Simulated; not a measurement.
# V_N-Be_Ga in GaN (F-43m), charge 0

One charge state (0) of a complex in GaN (F-43m), run in a cell of 54 host atoms with 1 site emptied and Be put on another atom's site.

Calculated with an electronic-structure code; plane-wave PAW DFT, r2SCAN; relaxation and single points of a defect supercell.

### Step 1. Starting point

The cell holds 53 atoms: 26 Ga, 26 N and 1 Be. Its edges and angles: a = 9.542 Å, b = 9.542 Å, c = 9.542 Å, α = 60.0°, β = 60.0°, γ = 60.0°. It derives from GaN (space group F-43m). Nearest the centre at fractional (0.375, 0.542, 0.375): Be32 at 0.97 Å, N16 at 2.45 Å, N31 at 2.45 Å, Ga44 at 2.45 Å, N33 at 2.45 Å, Ga28 at 2.45 Å, Ga27 at 2.45 Å, N26 at 3.33 Å.

Structure file:

```xyz
53
Lattice="0.0000 6.7473 6.7473 6.7473 0.0000 6.7473 6.7473 6.7473 0.0000" Properties=species:S:1:pos:R:3 pbc="T T T"
Ga    0.0000    0.0000    0.0000
N     1.1245    1.1245    1.1245
Ga    2.2491    2.2491    0.0000
N     3.3736    3.3736    1.1245
Ga    4.4982    4.4982    0.0000
N     5.6227    5.6227    1.1245
Ga    2.2491    0.0000    2.2491
N     3.3736    1.1245    3.3736
Ga    4.4982    2.2491    2.2491
N     5.6227    3.3736    3.3736
Ga    6.7473    4.4982    2.2491
N     7.8718    5.6227    3.3736
Ga    4.4982    0.0000    4.4982
N     5.6227    1.1245    5.6227
Ga    6.7473    2.2491    4.4982
N     7.8718    3.3736    5.6227
Ga    8.9964    4.4982    4.4982
N    10.1209    5.6227    5.6227
Ga    0.0000    2.2491    2.2491
N     1.1245    3.3736    3.3736
Ga    2.2491    4.4982    2.2491
N     3.3736    5.6227    3.3736
Ga    4.4982    6.7473    2.2491
N     5.6227    7.8718    3.3736
Ga    2.2491    2.2491    4.4982
N     3.3736    3.3736    5.6227
Ga    4.4982    4.4982    4.4982
Ga    6.7473    6.7473    4.4982
N     7.8718    7.8718    5.6227
Ga    4.4982    2.2491    6.7473
N     5.6227    3.3736    7.8718
Be    6.7473    4.4982    6.7473
N     7.8718    5.6227    7.8718
Ga    8.9964    6.7473    6.7473
N    10.1209    7.8718    7.8718
Ga    0.0000    4.4982    4.4982
N     1.1245    5.6227    5.6227
Ga    2.2491    6.7473    4.4982
N     3.3736    7.8718    5.6227
Ga    4.4982    8.9964    4.4982
N     5.6227   10.1209    5.6227
Ga    2.2491    4.4982    6.7473
N     3.3736    5.6227    7.8718
Ga    4.4982    6.7473    6.7473
N     5.6227    7.8718    7.8718
Ga    6.7473    8.9964    6.7473
N     7.8718   10.1209    7.8718
Ga    4.4982    4.4982    8.9964
N     5.6227    5.6227   10.1209
Ga    6.7473    6.7473    8.9964
N     7.8718    7.8718   10.1209
Ga    8.9964    8.9964    8.9964
N    10.1209   10.1209   10.1209
```

Known beforehand: the electronic dielectric constant, 6.00, and the static one, 10.56, computed on the host (DFPT, PBEsol, on the r2SCAN cell), and a cell off the functional's own equilibrium shifts the ionic part.

The cell's shortest repeat is 9.5 Å.

The total moment is held at 2 μB.

### Step 2. Relaxation, r2SCAN

Each atom starts 0.05 Å or so off its site in a random direction: a symmetric start keeps its symmetry, and would miss off-centre moves and Jahn–Teller distortions. Forces are taken on a 2×2×2 shifted mesh. The moment is locked at 2 μB to get this spin state; other moments, where tried, are runs of their own.

Contents of q0_M2.relax/input.yaml:

```yaml
crystal:
  lattice:
    - [0.0, 2.24909694, 2.24909694]
    - [2.24909694, 0.0, 2.24909694]
    - [2.24909694, 2.24909694, 0.0]
  atoms:
    - { symbol: Ga, position: [0.0, 0.0, 0.0] }
    - { symbol: "N", position: [0.25, 0.25, 0.25] }
  supercell: [3, 3, 3]
  defects: [{ vacancy: 27 }, { substitution: { at: 32, symbol: Be } }]
basis:
  ecutwfc: 500
  xc_grid: 2
hamiltonian:
  xc: r2scan
  pseudopotentials: { kind: paw, paw: { folder: soft_1 } }
kpoints:
  mp_grid: { grid: [2, 2, 2], shift: [0.5, 0.5, 0.5] }
magnetization:
  spin_polarized: true
  initial_magnetization: 2
  spin_locking: { lock_magnetization: hard }
scf:
  occupations: { method: fixed }
  max_iter: 80
output:
  forces: true
  charged_corrections:
    epsilon: 6.0
    static_epsilon: 10.56
    defect_position: [0.375, 0.541667, 0.375]
relax:
  f_tol: 0.02
  max_steps: 80
  random_displacement: { amplitude: 0.05, seed: 8909 }
checkpoint:
  write: "../q0_M2.relax.run"
  compress: false
  write_wavefunctions: true
  write_every: 100000
```

Launch:

```
> dft run input.yaml --threads 8 --pin off --max-ram 15073MiB --backend cpu --events-out ev --progress --plain --runs-dir out
```

Numbers of over 12 decimals in the logs are rounded to 6 here.

The program printed:

```text
[... repeated set-up lines and file paths are left out, and long positions are rounded to six places ...]
Warning: This run holds its total moment fixed (magnetization.spin_locking.lock_magnetization: hard) and mixes its density by anderson or broyden (scf.mixing.algorithm, typed or taken by auto). [...]
Engine: dft, aarch64-unknown-linux-gnu
Pseudopotentials: kind: paw
Pseudopotential: Ga, paw, valence charge 13, recommended cutoff 500 eV (meta_gga), soft_1/Ga.paw
Pseudopotential: N, paw, valence charge 5, recommended cutoff 500 eV (meta_gga), soft_1/N.paw
Pseudopotential: Be, paw, valence charge 2, recommended cutoff 500 eV (meta_gga), soft_1/Be.paw
Functional definition: r2SCAN
  parameter k0 = 0.174
  parameter k1 = 0.065
  parameter a1 = 4.9479
  exchange = r2scan_x(k0 = k0, k1 = k1, a1 = a1)
  correlation = r2scan_c
Crystal: 53 atoms, lattice volume = 614.353 Å³
Basis set: ecut = 500 eV, 15593 PW (Γ), exchange–correlation on 144×144×144 points (8 copies of the dense FFT grid, shifted against one another)
Bands: 289, of which v1, the nominal top of the filled ones, is band 235 counted from 1 (234 counted from 0)
Symmetry: 1 space group operations
k-points: 4 of 8 (time reversal used)
Non-local potential: Ga, projectors of the file, l = 0: 2, l = 1: 2, l = 2: 3, l = 3: 1
Non-local potential: N, projectors of the file, l = 0: 2, l = 1: 2, l = 2: 1
Non-local potential: Be, projectors of the file, l = 0: 2, l = 1: 2, l = 2: 1
PAW form: soft (Blöchl's): semilocal exchange-correlation on the pseudo side does not see the compensation charge
PAW frozen core: Ga, regenerated for the run's functional (the file was generated under x = pbe(κ = 0.804, μ = 0.219515), c = pbe(β = 0.066725))
PAW frozen core: N, regenerated for the run's functional (the file was generated under x = pbe(κ = 0.804, μ = 0.219515), c = pbe(β = 0.066725))
PAW frozen core: Be, regenerated for the run's functional (the file was generated under x = pbe(κ = 0.804, μ = 0.219515), c = pbe(β = 0.066725))
PAW one-centre angular grid: Ga, 590 points (default); XC on 160 Gauss nodes
PAW one-centre angular grid: N, 302 points (default); XC on 160 Gauss nodes
PAW one-centre angular grid: Be, 302 points (default); XC on 224 Gauss nodes
Initial density: superposition of atomic densities (chi_scale 0.1, normalization cell, long waves kept (reshape's long-wave potential 0.19 eV rms))
Starting moments: Σ|m| = 2 μB on 53 of 53 sites
Initial wavefunctions: pseudopotential atomic-orbital guess
Functional: x = r2scan, c = r2scan; τ floored in thin density (d = 2e-4 eV/Å³)
SCF iter   1: F=—  HF=-108685.084558 eV  |F-HF|=—  |Δ(HF+E_count)|=         —  Δρ=5.88e-2 (↑5.40e-2 ↓5.88e-2)  dr2=6.36e1  dr2_τ=1.82e0  dr2_m=1.66e-1  M=2.000 μB ∫|m|=2.019 μB  β_m=1.20  ethr=3.10e-3  ⟨swp⟩=4.8  Hψ=6131  notcnv=0  defer=406
preconditioner: auto → Resta (q_TF=auto, 2.609 Å⁻¹)  ε∞=4.3  [insulator: Δε(μ)=0.120 eV  Ē_g=17.771 eV  n_scr=168 (ndim 8)  ℏωp=32.5 eV  f_vac=0.000  ε∞_Penn≈4.3]
spin=Collinear: Resta preconditioning applied to the charge; magnetization (m = ρ↑ − ρ↓) channel mixes plain (no charge-response kernel on spin).
SCF iter   2: F=—  HF=-108675.075270 eV  |F-HF|=—  |Δ(HF+E_count)|=    1.00e1  Δρ=3.61e-2 (↑3.61e-2 ↓3.51e-2)  dr2=2.21e1  dr2_τ=9.37e-2  dr2_m=5.22e-3  M=2.000 μB ∫|m|=2.157 μB  β_m=1.20  ethr=3.10e-3  ⟨swp⟩=2.0  Hψ=4368  notcnv=0  defer=400  κ⁻¹=1.0e0(r=1)
SCF iter   3: F=—  HF=-108673.378748 eV  |F-HF|=—  |Δ(HF+E_count)|=    1.70e0  Δρ=1.73e-2 (↑1.62e-2 ↓1.73e-2)  dr2=3.74e0  dr2_τ=2.14e-2  dr2_m=6.36e-3  M=2.000 μB ∫|m|=2.152 μB  β_m=1.20  ethr=3.10e-3  ⟨swp⟩=2.1  Hψ=3542  notcnv=0  defer=409  κ⁻¹=7.7e-2(r=2)
SCF iter   4: F=—  HF=-108673.374081 eV  |F-HF|=—  |Δ(HF+E_count)|=   4.67e-3  Δρ=9.34e-3 (↑9.34e-3 ↓9.17e-3)  dr2=1.28e0  dr2_τ=1.09e-2  dr2_m=4.16e-3  M=2.000 μB ∫|m|=2.093 μB  β_m=1.20  ethr=7.96e-4  ⟨swp⟩=2.0  Hψ=2314  notcnv=0  defer=416  κ⁻¹=1.1e-2(r=3)
SCF iter   5: F=—  HF=-108673.303602 eV  |F-HF|=—  |Δ(HF+E_count)|=   7.05e-2  Δρ=2.42e-3 (↑2.42e-3 ↓1.91e-3)  dr2=8.97e-2  dr2_τ=7.67e-4  dr2_m=5.64e-3  M=2.000 μB ∫|m|=2.097 μB  β_m=1.20  ethr=2.72e-4  ⟨swp⟩=2.9  Hψ=2579  notcnv=0  defer=416  κ⁻¹=2.7e-3(r=4)
SCF iter   6: F=—  HF=-108673.337443 eV  |F-HF|=—  |Δ(HF+E_count)|=   3.38e-2  Δρ=1.84e-3 (↑1.74e-3 ↓1.84e-3)  dr2=3.78e-2  dr2_τ=2.16e-4  dr2_m=3.16e-4  M=2.000 μB ∫|m|=2.101 μB  β_m=1.20  ethr=1.91e-5  ⟨swp⟩=2.5  Hψ=2871  notcnv=0  defer=416  κ⁻¹=6.0e-4(r=5)
SCF iter   7: F=—  HF=-108673.358248 eV  |F-HF|=—  |Δ(HF+E_count)|=   2.08e-2  Δρ=1.16e-3 (↑1.16e-3 ↓1.08e-3)  dr2=1.65e-2  dr2_τ=7.63e-5  dr2_m=1.99e-4  M=2.000 μB ∫|m|=2.094 μB  β_m=1.20  ethr=8.05e-6  ⟨swp⟩=2.9  Hψ=2659  notcnv=0  defer=416  κ⁻¹=1.1e-4(r=6)
SCF iter   8: F=—  HF=-108673.365986 eV  |F-HF|=—  |Δ(HF+E_count)|=   7.74e-3  Δρ=5.27e-4 (↑5.27e-4 ↓4.78e-4)  dr2=4.68e-3  dr2_τ=1.93e-5  dr2_m=1.08e-4  M=2.000 μB ∫|m|=2.086 μB  β_m=1.20  ethr=3.51e-6  ⟨swp⟩=3.0  Hψ=3626  notcnv=0  defer=416  κ⁻¹=2.8e-5(r=7)
SCF iter   9: F=—  HF=-108673.366546 eV  |F-HF|=—  |Δ(HF+E_count)|=   5.60e-4  Δρ=3.36e-4 (↑2.31e-4 ↓3.36e-4)  dr2=2.34e-3  dr2_τ=6.46e-6  dr2_m=5.15e-5  M=2.000 μB ∫|m|=2.091 μB  β_m=1.20  ethr=9.96e-7  ⟨swp⟩=2.0  Hψ=2717  notcnv=0  defer=416  κ⁻¹=1.9e-5(r=8)
SCF iter  10: F=—  HF=-108673.366748 eV  |F-HF|=—  |Δ(HF+E_count)|=   2.02e-4  Δρ=1.49e-4 (↑1.04e-4 ↓1.49e-4)  dr2=4.22e-4  dr2_τ=2.02e-6  dr2_m=2.35e-5  M=2.000 μB ∫|m|=2.094 μB  β_m=1.20  ethr=4.97e-7  ⟨swp⟩=2.0  Hψ=2569  notcnv=0  defer=416  κ⁻¹=1.9e-5(r=8)
SCF iter  11: F=—  HF=-108673.367003 eV  |F-HF|=—  |Δ(HF+E_count)|=   2.55e-4  Δρ=8.30e-5 (↑8.30e-5 ↓6.10e-5)  dr2=8.98e-5  dr2_τ=6.79e-7  dr2_m=9.60e-6  M=2.000 μB ∫|m|=2.092 μB  β_m=1.20  ethr=8.97e-8  ⟨swp⟩=2.4  Hψ=3708  notcnv=0  defer=416  κ⁻¹=3.4e-5(r=8)
SCF iter  12: F=—  HF=-108673.367075 eV  |F-HF|=—  |Δ(HF+E_count)|=   7.23e-5  Δρ=6.13e-5 (↑6.13e-5 ↓4.71e-5)  dr2=6.07e-5  dr2_τ=3.65e-7  dr2_m=4.41e-6  M=2.000 μB ∫|m|=2.092 μB  β_m=1.20  ethr=1.91e-8  ⟨swp⟩=2.4  Hψ=3691  notcnv=0  defer=416  κ⁻¹=5.9e-6(r=8)
SCF iter  13: F=—  HF=-108673.367112 eV  |F-HF|=—  |Δ(HF+E_count)|=   3.69e-5  Δρ=4.23e-5 (↑3.33e-5 ↓4.23e-5)  dr2=3.36e-5  dr2_τ=1.71e-7  dr2_m=2.15e-6  M=2.000 μB ∫|m|=2.092 μB  β_m=1.20  ethr=1.29e-8  ⟨swp⟩=2.6  Hψ=3739  notcnv=0  defer=416  κ⁻¹=6.1e-5(r=8)
SCF iter  14: F=—  HF=-108673.367132 eV  |F-HF|=—  |Δ(HF+E_count)|=   1.97e-5  Δρ=2.72e-5 (↑1.87e-5 ↓2.72e-5)  dr2=1.17e-5  dr2_τ=7.82e-8  dr2_m=6.95e-7  M=2.000 μB ∫|m|=2.092 μB  β_m=1.20  ethr=7.14e-9  ⟨swp⟩=2.2  Hψ=3734  notcnv=0  defer=416  κ⁻¹=8.8e-5(r=8)
[...]
SCF iter   1: F=—  HF=-108675.942551 eV  |F-HF|=—  |Δ(HF+E_count)|=         —  Δρ=3.97e-4 (↑3.60e-4 ↓3.97e-4)  dr2=1.40e-3  dr2_τ=7.85e-4  dr2_m=5.81e-5  M=2.000 μB ∫|m|=2.096 μB  β_m=1.20  ethr=2.56e-6  ⟨swp⟩=4.9  Hψ=5226  notcnv=0  defer=416
SCF iter   2: F=—  HF=-108675.943992 eV  |F-HF|=—  |Δ(HF+E_count)|=   1.44e-3  Δρ=2.78e-4 (↑2.78e-4 ↓2.57e-4)  dr2=7.47e-4  dr2_τ=1.64e-6  dr2_m=3.05e-6  M=2.000 μB ∫|m|=2.097 μB  β_m=1.20  ethr=2.98e-7  ⟨swp⟩=2.0  Hψ=4416  notcnv=0  defer=416  κ⁻¹=1.0e0(r=1)
SCF iter   3: F=—  HF=-108675.943914 eV  |F-HF|=—  |Δ(HF+E_count)|=   7.81e-5  Δρ=1.56e-4 (↑1.43e-4 ↓1.56e-4)  dr2=2.42e-4  dr2_τ=1.19e-6  dr2_m=6.91e-7  M=2.000 μB ∫|m|=2.097 μB  β_m=1.20  ethr=1.59e-7  ⟨swp⟩=2.0  Hψ=3599  notcnv=0  defer=400  κ⁻¹=1.6e-1(r=2)
SCF iter   4: F=—  HF=-108675.943939 eV  |F-HF|=—  |Δ(HF+E_count)|=   2.45e-5  Δρ=4.41e-5 (↑4.30e-5 ↓4.41e-5)  dr2=3.35e-5  dr2_τ=2.00e-7  dr2_m=6.87e-7  M=2.000 μB ∫|m|=2.097 μB  β_m=1.20  ethr=5.15e-8  ⟨swp⟩=2.0  Hψ=3689  notcnv=0  defer=400  κ⁻¹=1.3e-2(r=3)
SCF iter   5: F=—  HF=-108675.943920 eV  |F-HF|=—  |Δ(HF+E_count)|=   1.83e-5  Δρ=2.03e-5 (↑2.00e-5 ↓2.03e-5)  dr2=8.78e-6  dr2_τ=4.46e-8  dr2_m=1.15e-7  M=2.000 μB ∫|m|=2.096 μB  β_m=1.20  ethr=7.13e-9  ⟨swp⟩=2.0  Hψ=3693  notcnv=0  defer=395  κ⁻¹=4.1e-3(r=4)
SCF iter   6: F=—  HF=-108675.943924 eV  |F-HF|=—  |Δ(HF+E_count)|=   3.75e-6  Δρ=1.27e-5 (↑1.25e-5 ↓1.27e-5)  dr2=3.44e-6  dr2_τ=1.35e-8  dr2_m=5.26e-8  M=2.000 μB ∫|m|=2.096 μB  β_m=1.20  ethr=1.87e-9  ⟨swp⟩=2.0  Hψ=3587  notcnv=0  defer=395  κ⁻¹=1.0e-3(r=5)
SCF iter   7: F=—  HF=-108675.943925 eV  |F-HF|=—  |Δ(HF+E_count)|=   1.27e-6  Δρ=7.90e-6 (↑7.90e-6 ↓6.76e-6)  dr2=9.33e-7  dr2_τ=3.15e-9  dr2_m=5.35e-9  M=2.000 μB ∫|m|=2.096 μB  β_m=1.20  ethr=7.32e-10  ⟨swp⟩=2.0  Hψ=3591  notcnv=0  defer=395  κ⁻¹=2.3e-4(r=6)
SCF iter   8: F=—  HF=-108675.943925 eV  |F-HF|=—  |Δ(HF+E_count)|=   8.37e-9  Δρ=2.57e-6 (↑2.21e-6 ↓2.57e-6)  dr2=1.05e-7  dr2_τ=3.97e-10  dr2_m=1.24e-9  M=2.000 μB ∫|m|=2.097 μB  β_m=1.20  ethr=1.99e-10  ⟨swp⟩=2.0  Hψ=3657  notcnv=0  defer=395  κ⁻¹=6.5e-5(r=7)
SCF iter   9: F=-108675.943925 eV  HF=-108675.943925 eV  |F-HF|=4.67e-8  |Δ(HF+E_count)|=   6.86e-8  Δρ=1.16e-6 (↑1.16e-6 ↓1.10e-6)  dr2=2.78e-8  dr2_τ=1.32e-10  dr2_m=2.52e-10  M=2.000 μB ∫|m|=2.096 μB  ethr=2.13e-11  ⟨swp⟩=3.4  Hψ=6083  notcnv=0
SCF 8 converged in 9 iterations: F = -108675.943925 eV  dr2 = 2.78e-8
relax step   8: F+E_penalty+E_count = -108675.94392542 eV  Δ(F+E_penalty+E_count) = -2.695e-4 eV  max|allowed force component| = 1.131e-2 eV/Å  Δτ_max = 0.0090 Å  (9 SCF iters, accepted)
NSCF: frozen V_eff on 4 k-points
the band table was solved once a step of the walk had ended and its energy, with any forces and stress, was formed, with the checks that follow a solve (9115 applications of the Hamiltonian). They found nothing against the state; [...]
iter 1 solved again at ethr=5.92e-12 eV; its pass at ethr=3.10e-3 eV (dr2=2.78e-8 eV) is discarded
SCF iter   1: F=—  HF=-108675.943925 eV  |F-HF|=—  |Δ(HF+E_count)|=         —  Δρ=1.16e-6 (↑1.16e-6 ↓1.10e-6)  dr2=2.79e-8  dr2_τ=1.32e-10  dr2_m=2.51e-10  M=2.000 μB ∫|m|=2.096 μB  β_m=1.20  ethr=5.92e-12  ⟨swp⟩=1.0  Hψ=6432  notcnv=0
SCF iter   2: F=-108675.943925 eV  HF=-108675.943925 eV  |F-HF|=2.54e-8  |Δ(HF+E_count)|=   2.61e-8  Δρ=8.84e-7 (↑8.84e-7 ↓8.50e-7)  dr2=1.84e-8  dr2_τ=6.31e-11  dr2_m=1.91e-11  M=2.000 μB ∫|m|=2.096 μB  ethr=5.92e-12  ⟨swp⟩=2.5  Hψ=4234  notcnv=0
SCF 9 converged in 2 iterations: F = -108675.943925 eV  dr2 = 1.84e-8
NSCF: frozen V_eff on 4 k-points
the band table was solved once a step of the walk had ended and its energy, with any forces and stress, was formed, with the checks that follow a solve (6962 applications of the Hamiltonian). They found nothing against the state; [...]
SCF converged after 2 iterations
Stability not checked: this state was not tested for a lower state beside it, because the mixer in use, unlike msr1, does not test its closes by its own steps (another_mixer; see scf.mixing.algorithm and scf.lower_state_search)
Magnetization: 2.0000 μB (236.0000 up, 234.0000 down)
Absolute magnetization: 2.0879 μB (∫|ρ↑−ρ↓|, with the PAW one-centre terms)
Spin contamination: 0.0065 ħ² per cell (⟨S²⟩ above its minimum at these occupations)
Per-site moments (μB) at R_I (Å): [(0.000592291, 0.801659), (0.00471745, 0.802216), (0.00489282, 0.804380), [... 50 left out ...]
Free energy (F): -108675.943925 eV
Harris-Foulkes:  -108675.943925 eV  (|F-HF|=2.54e-8)
Internal energy: -108675.943925 eV  (E = F + TS)
E sigma→0 (E₀):  -108675.943925 eV
Fermi energy:    10.966110 (↑ 11.970765, ↓ 8.927546) eV
--- Per-component energies (eV) ---
  E_band       = -560.160461
  E_kinetic    = 6265.294114
  E_local      = -38477.720545  (includes V_loc(G=0)·N_el)
  E_nonlocal   = -1381.631711
  E_hartree    = 24115.027314
  E_xc         = -3029.060233
  E_vxc        = -3660.209850  (∫ρ·V_xc dr)
  E_paw        = -55725.614525  (= ΣΔE_a)
  E_vpaw       = -11736.111417  (= ΣTr[D̂ρ^β])
  E_aug_tail   = 0.000492  (compensation charges beyond the density's cutoff)
  E_vtau       = 200.164018  (kinetic-family band-sum trace: ∫τ·v_τ [+ j·A + Jᵃ·Aᵃ] dr)
  E_ewald      = -40424.478420
  E_core_change = -17.760411  (= ΣΔE_core)
  E_smearing   = -0.000000  (= −TS)
  E_closure    = 0.000000  (closes the sum)
  Σ components = -108675.943925   (vs F -108675.943925, Δ=0.00e0)
--- Forces (eV/Å), atoms counted from 1 ---
  atom   1  Ga     0.00235714     0.00107472    -0.00123804
  atom   2  N      0.00009056     0.00305192    -0.00129978
  [... 7 atoms left out ...]
  atom  10  N     -0.00288892     0.00604494     0.00649640
  [... 5 atoms left out ...]
  atom  16  N      0.00116315     0.00008824    -0.00223398
  [... 9 atoms left out ...]
  atom  26  N     -0.00255771    -0.00209328    -0.00166092
  atom  27  Ga    -0.00639704     0.00382336     0.01136768
  atom  28  Ga    -0.00590204     0.00397285     0.00545058
  [... 2 atoms left out ...]
  atom  31  N      0.00197464     0.00032277     0.00152544
  atom  32  Be    -0.00327372     0.00584972    -0.00100188
  atom  33  N     -0.00064667    -0.00285499    -0.00163351
  [... 10 atoms left out ...]
  atom  44  Ga    -0.00180854    -0.00864209    -0.00659012
  [... 3 atoms left out ...]
  atom  48  Ga     0.00109255    -0.00328718    -0.00139972
  [... 5 atoms left out ...]
  max |Σ_I F_I| component: 3.08e-3 eV/Å
--- Band table (eV; the first three rows and the last of 8) ---
  k-point 0 ↑: bands = ["-7.6025", "-7.1661", "-7.0226", "-6.9887", [... 281 left out ...] "18.5598", "18.6637", "19.0075", "19.1197"]
  k-point 1 ↑: bands = ["-7.4332", "-7.2755", "-7.1454", "-7.0505", [... 281 left out ...] "18.3911", "18.6323", "18.7321", "18.8299"]
  [... further k-points left out ...]
--- Relaxed structure (8 steps of the walk, 7 accepted, 0 SCFs on fresh bases) ---
  F+E_penalty+E_count = -108675.94392542 eV   max|allowed force component| = 1.131e-2 eV/Å
  atoms:
    - { symbol: Ga, position: [-0.001165, 0.001135, -0.000347] }
    - { symbol: N, position: [0.082917, 0.085693, 0.081438] }
    [... 7 atoms left out ...]
    - { symbol: N, position: [0.076274, 0.419779, 0.418441] }
    [... 5 atoms left out ...]
    - { symbol: N, position: [0.100252, 0.746507, 0.409299] }
    [... 9 atoms left out ...]
    - { symbol: N, position: [0.413778, 0.416417, 0.089971] }
    - { symbol: Ga, position: [0.322729, 0.327471, 0.340805] }
    - { symbol: Ga, position: [0.326618, 0.326461, 0.673687] }
    [... 2 atoms left out ...]
    - { symbol: N, position: [0.409346, 0.747714, 0.099380] }
    - { symbol: Be, position: [0.315039, 0.721437, 0.314376] }
    - { symbol: N, position: [0.409395, 0.747321, 0.409124] }
    [... 10 atoms left out ...]
    - { symbol: Ga, position: [0.673249, 0.331603, 0.333339] }
    [... 3 atoms left out ...]
    - { symbol: Ga, position: [0.660731, 0.668309, 0.004821] }
    [... 5 atoms left out ...]
```

The job ended after 9 min (8 threads of Arm Neoverse V2, shared host; peak memory 9.5 GiB; 67 min of CPU time).

Relaxation path:

```
step  energy less that of the first step (eV)  largest force component (eV/Å)
   1                                   0.0000                          1.7909
   2                                  -1.6044                          1.3003
   3                                  -2.4725                          0.4452
   4                                  -2.5616                          0.1197
   5                                  -2.5721                          0.0702
   6                                  -2.5494                          0.2647
   7                                  -2.5765                          0.0283
   8                                  -2.5768                          0.0113
```

Relaxation step 6 was tried and not accepted.

The atoms that moved most (Å, from the sites as typed, ahead of the random displacement, the mean shift of all atoms taken out):

```
atom      dx      dy      dz  length
Be32   0.236  -0.241   0.250   0.420
 N16  -0.079   0.075   0.094   0.144
 N33  -0.074  -0.089  -0.063   0.133
 N31   0.087   0.069  -0.061   0.127
Ga27   0.005  -0.011  -0.107   0.108
Ga28  -0.005   0.013  -0.088   0.089
Ga44  -0.017   0.055   0.036   0.068
Ga34  -0.038  -0.048   0.000   0.061
```

The largest force component ends at 0.0113 eV/Å, within the tolerance of 0.02 eV/Å. The energy fell by 2.58 eV, counted from the randomly displaced start.

Neighbours of the ideal centre at the end:

```
atom  distance (Å)
Be32         1.401
 N33         2.335
 N16         2.336
 N31         2.346
Ga44         2.497
Ga28         2.516
Ga27         2.526
Ga34         3.269
 N29         3.274
Ga30         3.276
 N26         3.281
Ga48         3.281
Ga50         3.284
Ga17         3.292
Ga15         3.302
 N43         3.323
```

(Part 1 of 2 ends here.)

[Logs are printed without paths, hosts, clocks, repeated set-up lines and the standing remarks that a program may print on its own settings, such as how far it seeks lower states.]

[Hosts, paths, dates, database ids (printed as entryN), source tags and the programs' standing remarks are cut or masked in the printed files.]

[A defect's name tells the site on which it was built; relaxed atoms can leave that site.]

[For some hosts the program warned that the k-mesh of the response run may be too coarse for force constants and the static dielectric constant; such warnings are not shown here.]
